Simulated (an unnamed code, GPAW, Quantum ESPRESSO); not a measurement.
# Bands by layer and vacuum level of bilayer MgCl2, part 4 of 7

How far below the vacuum do the levels of bilayer MgCl2 lie, and where along the normal do they sit?

unnamed code, Quantum ESPRESSO 7.5 and GPAW 26.7.0; DFT, PBEsol, plane-wave PAW, default files, scalar-relativistic (the session's first sound run).

So far, gap on the k-mesh (eV): 5.04 in steps 3, 4 and 5.

## (7) Projected DOS and spectra

Level of this step: DFT, PBEsol, plane waves, ultrasoft GBRV pseudopotentials, scalar-relativistic (Quantum ESPRESSO).

projwfc.x splits the states by atom and shell, which the spectra need, since each shell has its own cross section.

Contents of projwfc.in:

```
&projwfc
  prefix = 'pes'
  outdir = './tmp'
  filpdos = 'pes'
  ngauss = 0
  degauss = 0.00882
  DeltaE = 0.05
  Emin = -33.37
  Emax = 8.63
/
```

Started as:

```sh
$ OMP_NUM_THREADS=1 mpirun -n 4 projwfc.x -in projwfc.in > projwfc.out
```

The program printed:

```text
[banner, memory and clock lines left out]
Program PROJWFC v.7.5 starts

          URL

     ./tmp/pes.save/

     IMPORTANT: XC functional enforced from input :
     Exchange-correlation= PBESOL
                           (   1   4  10   8   0   0   0)
     Any further DFT definition will be discarded
     Please, verify this is what you really want

     negative rho (up, down):  6.125E-02 0.000E+00

     Gaussian broadening (read from input): ngauss,degauss=   0    0.008820

     Calling projwave ....
     one sub-group per band group will be used

     linear algebra parallelized on   4 procs

  Problem Sizes
  natomwfc =           26
  nx       =           13
  nbnd     =           34
  nkstot   =           15
  npwx     =         2645
  nkb      =          110

     Atomic states used for projection
     (read from pseudopotential files):

     state #   1: atom   1 (Cl ), wfc  1 (l=0 m= 1)
     state #   2: atom   1 (Cl ), wfc  2 (l=1 m= 1)
     state #   3: atom   1 (Cl ), wfc  2 (l=1 m= 2)
     state #   4: atom   1 (Cl ), wfc  2 (l=1 m= 3)
     state #   5: atom   2 (Mg ), wfc  1 (l=0 m= 1)
     state #   6: atom   2 (Mg ), wfc  2 (l=1 m= 1)
     state #   7: atom   2 (Mg ), wfc  2 (l=1 m= 2)
     state #   8: atom   2 (Mg ), wfc  2 (l=1 m= 3)
     state #   9: atom   2 (Mg ), wfc  3 (l=0 m= 1)
     state #  10: atom   3 (Cl ), wfc  1 (l=0 m= 1)
     state #  11: atom   3 (Cl ), wfc  2 (l=1 m= 1)
     state #  12: atom   3 (Cl ), wfc  2 (l=1 m= 2)
     state #  13: atom   3 (Cl ), wfc  2 (l=1 m= 3)
     state #  14: atom   4 (Cl ), wfc  1 (l=0 m= 1)
     state #  15: atom   4 (Cl ), wfc  2 (l=1 m= 1)
     state #  16: atom   4 (Cl ), wfc  2 (l=1 m= 2)
     state #  17: atom   4 (Cl ), wfc  2 (l=1 m= 3)
     state #  18: atom   5 (Mg ), wfc  1 (l=0 m= 1)
     state #  19: atom   5 (Mg ), wfc  2 (l=1 m= 1)
     state #  20: atom   5 (Mg ), wfc  2 (l=1 m= 2)
     state #  21: atom   5 (Mg ), wfc  2 (l=1 m= 3)
     state #  22: atom   5 (Mg ), wfc  3 (l=0 m= 1)
     state #  23: atom   6 (Cl ), wfc  1 (l=0 m= 1)
     state #  24: atom   6 (Cl ), wfc  2 (l=1 m= 1)
     state #  25: atom   6 (Cl ), wfc  2 (l=1 m= 2)
     state #  26: atom   6 (Cl ), wfc  2 (l=1 m= 3)

 k =   0.0000000000  0.0000000000  0.0000000000
==== e(   1) =   -77.34675 eV ====
     psi = 0.499*[#   5]+0.499*[#  18]
    |psi|^2 = 1.000
==== e(   2) =   -77.34675 eV ====
     psi = 0.499*[#   5]+0.499*[#  18]
    |psi|^2 = 1.000
==== e(   3) =   -44.32847 eV ====
     psi = 0.500*[#   6]+0.500*[#  19]
    |psi|^2 = 1.000
==== e(   4) =   -44.32845 eV ====
     psi = 0.500*[#   6]+0.500*[#  19]
    |psi|^2 = 1.000
==== e(   5) =   -44.30262 eV ====
     psi = 0.499*[#   8]+0.499*[#  20]
    |psi|^2 = 1.000
==== e(   6) =   -44.30262 eV ====
     psi = 0.499*[#   8]+0.499*[#  20]
    |psi|^2 = 1.000
==== e(   7) =   -44.29993 eV ====
     psi = 0.499*[#   7]+0.499*[#  21]
    |psi|^2 = 1.000
==== e(   8) =   -44.29993 eV ====
     psi = 0.499*[#   7]+0.499*[#  21]
    |psi|^2 = 1.000
==== e(   9) =   -17.46466 eV ====
     psi = 0.322*[#  10]+0.322*[#  14]+0.093*[#   9]+0.093*[#  22]+0.084*[#   1]
          +0.084*[#  23]
    |psi|^2 = 0.999
==== e(  10) =   -17.26340 eV ====
     psi = 0.255*[#   1]+0.255*[#  23]+0.157*[#  10]+0.157*[#  14]+0.085*[#   9]
          +0.085*[#  22]+0.002*[#  11]+0.002*[#  15]
    |psi|^2 = 0.999
==== e(  11) =   -16.99857 eV ====
     psi = 0.370*[#   1]+0.370*[#  23]+0.122*[#  10]+0.122*[#  14]+0.005*[#   9]
          +0.005*[#  22]
    |psi|^2 = 0.997
==== e(  12) =   -16.85418 eV ====
     psi = 0.301*[#  10]+0.301*[#  14]+0.196*[#   1]+0.196*[#  23]+0.001*[#  11]
          +0.001*[#  15]
    |psi|^2 = 0.997
==== e(  13) =    -6.33842 eV ====
     psi = 0.340*[#  11]+0.340*[#  15]+0.116*[#   2]+0.116*[#  24]+0.027*[#   9]
          +0.027*[#  22]+0.008*[#   1]+0.008*[#  23]+0.004*[#  10]+0.004*[#  14]

    |psi|^2 = 0.992
==== e(  14) =    -6.04220 eV ====
     psi = 0.261*[#   2]+0.261*[#  24]+0.156*[#  11]+0.156*[#  15]+0.055*[#   9]
          +0.055*[#  22]+0.014*[#  10]+0.014*[#  14]+0.011*[#   1]+0.011*[#  23]

    |psi|^2 = 0.994
==== e(  15) =    -5.76542 eV ====
     psi = 0.401*[#  13]+0.401*[#  16]+0.042*[#   3]+0.042*[#  26]+0.029*[#  12]
          +0.029*[#  17]+0.018*[#   4]+0.018*[#  25]
    |psi|^2 = 0.983
==== e(  16) =    -5.76542 eV ====
     psi = 0.401*[#  13]+0.401*[#  16]+0.042*[#   3]+0.042*[#  26]+0.029*[#  12]
          +0.029*[#  17]+0.018*[#   4]+0.018*[#  25]
    |psi|^2 = 0.983
[...]
psi = 0.420*[#   3]+0.420*[#  26]+0.053*[#  13]+0.053*[#  16]+0.014*[#  12]
          +0.014*[#  17]+0.003*[#   4]+0.003*[#  25]
[...]
psi = 0.420*[#   3]+0.420*[#  26]+0.053*[#  13]+0.053*[#  16]+0.014*[#  12]
          +0.014*[#  17]+0.003*[#   4]+0.003*[#  25]
[...]
psi = 0.344*[#   2]+0.344*[#  24]+0.141*[#  11]+0.141*[#  15]+0.006*[#   9]
          +0.006*[#  22]+0.002*[#  10]+0.002*[#  14]+0.001*[#   1]+0.001*[#  23]

[...]
psi = 0.280*[#  11]+0.280*[#  15]+0.208*[#   2]+0.208*[#  24]+0.005*[#   9]
          +0.005*[#  22]+0.003*[#  10]+0.003*[#  14]
[...]
psi = 0.248*[#  12]+0.248*[#  17]+0.230*[#   4]+0.230*[#  25]+0.017*[#   3]
          +0.017*[#  26]
[...]
psi = 0.248*[#  12]+0.248*[#  17]+0.230*[#   4]+0.230*[#  25]+0.017*[#   3]
          +0.017*[#  26]
[...]
psi = 0.244*[#   4]+0.244*[#  25]+0.204*[#  12]+0.204*[#  17]+0.037*[#  13]
          +0.037*[#  16]+0.012*[#   3]+0.012*[#  26]
[...]
psi = 0.244*[#   4]+0.244*[#  25]+0.204*[#  12]+0.204*[#  17]+0.037*[#  13]
          +0.037*[#  16]+0.012*[#   3]+0.012*[#  26]
[...]
+0.035*[#  23]+0.031*[#   2]+0.031*[#  24]+0.011*[#  11]+0.011*[#  15]

[...]
+0.031*[#  23]+0.017*[#  10]+0.017*[#  14]+0.015*[#   2]+0.015*[#  24]

[...]
+0.005*[#  15]+0.005*[#  10]+0.005*[#  14]+0.003*[#   1]+0.003*[#  23]

[...]
psi = 0.001*[#   2]+0.001*[#  11]+0.001*[#  15]+0.001*[#  24]
[...]
psi = 0.001*[#   9]+0.001*[#  22]
[...]
+0.001*[#  23]
[...]
psi = 0.002*[#   9]+0.002*[#  22]
[...]
psi = 0.006*[#   9]+0.006*[#  22]
[...]
psi = 0.005*[#   9]+0.005*[#  22]
[...]
psi = 0.008*[#   9]+0.008*[#  22]+0.002*[#  11]+0.002*[#  15]
[...]
k =   0.0000000000  0.1250000000  0.0000000000
[...]
psi = 0.499*[#   5]+0.499*[#  18]
[...]
+0.002*[#   1]+0.002*[#  23]
[...]
+0.002*[#  10]+0.002*[#  14]
[...]
psi = 0.492*[#  12]+0.492*[#  17]+0.006*[#   4]+0.006*[#  25]
[...]
psi = 0.492*[#   4]+0.492*[#  25]+0.006*[#  12]+0.006*[#  17]
[...]
+0.009*[#  15]+0.009*[#  23]+0.008*[#   2]+0.008*[#  24]
[...]
+0.009*[#  10]+0.009*[#  14]+0.005*[#  11]+0.005*[#  15]
[...]
psi = 0.003*[#   2]+0.003*[#  12]+0.003*[#  17]+0.003*[#  24]
[...]
+0.001*[#   1]+0.001*[#  23]
[...]
psi = 0.002*[#   3]+0.002*[#  26]+0.001*[#  13]+0.001*[#  16]
[...]
k =   0.1250000000  0.1250000000  0.0000000000
[...]
+0.001*[#   9]+0.001*[#  22]
[...]
+0.006*[#   3]+0.006*[#  26]
[...]
+0.001*[#   3]+0.001*[#  26]
[...]
+0.003*[#   3]+0.003*[#  26]
[...]
+0.002*[#   3]+0.002*[#  26]
[...]
+0.002*[#   1]+0.002*[#  23]
[...]
k =   0.1250000000  0.2500000000  0.0000000000
[...]
k =   0.1250000000  0.3750000000  0.0000000000
[...]
k =   0.1250000000 -0.5000000000  0.0000000000
[...]
k =   0.2500000000  0.2500000000  0.0000000000
[...]
k =   0.2500000000  0.3750000000  0.0000000000
[...]
k =   0.2500000000 -0.5000000000  0.0000000000
[...]
+0.001*[#  10]+0.001*[#  14]
[...]
+0.003*[#   1]+0.003*[#  23]
[...]
k =   0.3750000000  0.3750000000  0.0000000000
[...]
+0.005*[#   2]+0.005*[#  24]+0.002*[#   4]+0.002*[#  25]
[...]
+0.002*[#   4]+0.002*[#  25]+0.001*[#   9]+0.001*[#  22]
[...]
+0.002*[#  11]+0.002*[#  15]+0.001*[#   9]+0.001*[#  22]
[...]
+0.001*[#   3]+0.001*[#  26]
[...]
+0.007*[#   2]+0.007*[#  24]+0.001*[#  10]+0.001*[#  14]
[...]
+0.001*[#  15]+0.001*[#  23]+0.001*[#   9]+0.001*[#  22]
[...]
+0.001*[#   1]+0.001*[#  23]
[...]
+0.002*[#   2]+0.002*[#  24]
[...]
+0.002*[#   3]+0.002*[#  26]
[...]
+0.002*[#  10]+0.002*[#  14]+0.001*[#   1]+0.001*[#  23]
[...]
+0.002*[#   1]+0.002*[#  23]
[...]
k =   0.3750000000 -0.5000000000  0.0000000000
[...]
psi = 0.499*[#   7]+0.499*[#  21]
[...]
psi = 0.499*[#   7]+0.499*[#  21]
[...]
+0.001*[#   1]+0.001*[#   5]+0.001*[#  18]+0.001*[#  23]
[...]
+0.001*[#   5]+0.001*[#  10]+0.001*[#  14]+0.001*[#  18]
[...]
+0.020*[#  15]+0.007*[#   9]+0.007*[#  22]+0.002*[#   2]+0.002*[#  24]

[...]
+0.089*[#  17]+0.010*[#   2]+0.010*[#  24]+0.001*[#  10]+0.001*[#  14]

[...]
+0.021*[#  16]+0.016*[#   2]+0.016*[#  24]+0.002*[#  10]+0.002*[#  14]

[...]
+0.018*[#  16]+0.003*[#   3]+0.003*[#  26]+0.002*[#   1]+0.002*[#  23]
          +0.001*[#   9]+0.001*[#  22]
[...]
+0.069*[#  15]+0.004*[#   2]+0.004*[#  24]
[...]
+0.021*[#  24]+0.001*[#  11]+0.001*[#  15]
[...]
+0.003*[#  26]+0.003*[#  11]+0.003*[#  15]+0.002*[#  13]+0.002*[#  16]

[...]
+0.004*[#  16]+0.003*[#  11]+0.003*[#  15]+0.002*[#   3]+0.002*[#  26]

[...]
+0.026*[#  16]+0.002*[#  11]+0.002*[#  15]
[...]
+0.043*[#  26]+0.002*[#  10]+0.002*[#  11]+0.002*[#  14]+0.002*[#  15]
          +0.002*[#   2]+0.002*[#   5]+0.002*[#  18]+0.002*[#  24]+0.001*[#   1]
[...]
+0.005*[#  16]+0.001*[#   1]+0.001*[#  23]
[...]
k =  -0.5000000000 -0.5000000000  0.0000000000
[...]
psi = 0.499*[#   6]+0.499*[#  19]
[...]
psi = 0.499*[#   6]+0.499*[#  19]
[...]
psi = 0.499*[#   8]+0.499*[#  20]
[...]
psi = 0.499*[#   8]+0.499*[#  20]
[...]
psi = 0.499*[#   7]+0.499*[#  21]
[...]
psi = 0.499*[#   7]+0.499*[#  21]
[...]
+0.105*[#  26]+0.001*[#   5]+0.001*[#  18]
[...]
+0.113*[#  22]+0.001*[#   5]+0.001*[#  18]
[...]
+0.005*[#  22]
[...]
+0.002*[#  22]
[...]
psi = 0.417*[#  11]+0.417*[#  15]+0.071*[#   2]+0.071*[#  24]+0.001*[#  10]
          +0.001*[#  14]
[...]
psi = 0.417*[#  11]+0.417*[#  15]+0.071*[#   2]+0.071*[#  24]+0.001*[#  10]
          +0.001*[#  14]
[...]
psi = 0.417*[#   2]+0.417*[#  24]+0.072*[#  11]+0.072*[#  15]+0.002*[#   1]
          +0.002*[#  23]
[...]
psi = 0.417*[#   2]+0.417*[#  24]+0.072*[#  11]+0.072*[#  15]+0.002*[#   1]
          +0.002*[#  23]
[...]
psi = 0.370*[#   4]+0.370*[#  25]+0.128*[#  12]+0.128*[#  17]
[...]
psi = 0.336*[#  12]+0.336*[#  17]+0.162*[#   4]+0.162*[#  25]
[...]
psi = 0.003*[#   2]+0.003*[#  24]+0.002*[#  11]+0.002*[#  15]
[...]
psi = 0.003*[#   2]+0.003*[#  24]+0.002*[#  11]+0.002*[#  15]
[...]
==== e(  27) =     3.21077 eV ====
     psi = 0.004*[#  11]+0.004*[#  15]+0.004*[#   2]+0.004*[#  24]
    |psi|^2 = 0.016
==== e(  28) =     3.21077 eV ====
     psi = 0.004*[#  11]+0.004*[#  15]+0.004*[#   2]+0.004*[#  24]
    |psi|^2 = 0.016
==== e(  29) =     3.84456 eV ====
     psi = 0.192*[#   9]+0.192*[#  22]+0.037*[#   3]+0.037*[#  26]+0.030*[#  13]
          +0.030*[#  16]+0.001*[#   5]+0.001*[#  18]
    |psi|^2 = 0.521
==== e(  30) =     4.41349 eV ====
     psi = 0.275*[#   9]+0.275*[#  22]+0.048*[#  13]+0.048*[#  16]+0.045*[#   3]
          +0.045*[#  26]+0.002*[#   5]+0.002*[#  18]
    |psi|^2 = 0.740
==== e(  31) =     5.12320 eV ====
     psi = 0.003*[#   4]+0.003*[#  25]+0.001*[#  12]+0.001*[#  17]
    |psi|^2 = 0.008
==== e(  32) =     5.62494 eV ====
     psi = 0.004*[#  12]+0.004*[#  17]+0.002*[#   4]+0.002*[#  25]
    |psi|^2 = 0.013
==== e(  33) =     6.34941 eV ====
     psi = 0.025*[#   9]+0.025*[#  22]+0.006*[#  13]+0.006*[#  16]+0.002*[#   3]
          +0.002*[#  26]
    |psi|^2 = 0.067
==== e(  34) =     7.02517 eV ====
     psi = 0.075*[#   9]+0.075*[#  22]+0.009*[#   3]+0.009*[#  26]+0.007*[#  13]
          +0.007*[#  16]
    |psi|^2 = 0.184

Lowdin Charges:

     Atom #   1: total charge =   7.6702, s =  1.9282,
     Atom #   1: total charge =   7.6702, p =  5.7420, pz=  1.9176, px=  1.8453, py=  1.9790,
     Atom #   2: total charge =   8.5114, s =  2.5116,
     Atom #   2: total charge =   8.5114, p =  5.9998, pz=  1.9999, px=  1.9999, py=  1.9999,
     Atom #   3: total charge =   7.6686, s =  1.9279,
     Atom #   3: total charge =   7.6686, p =  5.7407, pz=  1.9152, px=  1.9786, py=  1.8469,
     Atom #   4: total charge =   7.6686, s =  1.9279,
     Atom #   4: total charge =   7.6686, p =  5.7407, pz=  1.9152, px=  1.8469, py=  1.9786,
     Atom #   5: total charge =   8.5114, s =  2.5116,
     Atom #   5: total charge =   8.5114, p =  5.9998, pz=  1.9999, px=  1.9999, py=  1.9999,
     Atom #   6: total charge =   7.6702, s =  1.9282,
     Atom #   6: total charge =   7.6702, p =  5.7420, pz=  1.9176, px=  1.9790, py=  1.8453,
     Spilling Parameter:   0.0062
```

Numbers from this step:

| Property | Result |
| --- | --- |
| gap from the DOS mesh | 5.04 eV |
| share of occupied states in no projected shell | 0.0092 of the occupied states in the window |

(Continued in part 5 of 7.)

[Logs are printed without paths, hosts, clocks, repeated set-up lines and the standing remarks that a program may print on its own settings, such as how far it seeks lower states.]

[Hosts, paths, dates, database ids (printed as entryN), source tags and the programs' standing remarks are cut or masked in the printed files.]

[Maps of the electrostatic potential energy from the unnamed code leave out the sawtooth potential of an applied field or a dipole correction, so their vacuum need not be flat; work functions include it.]
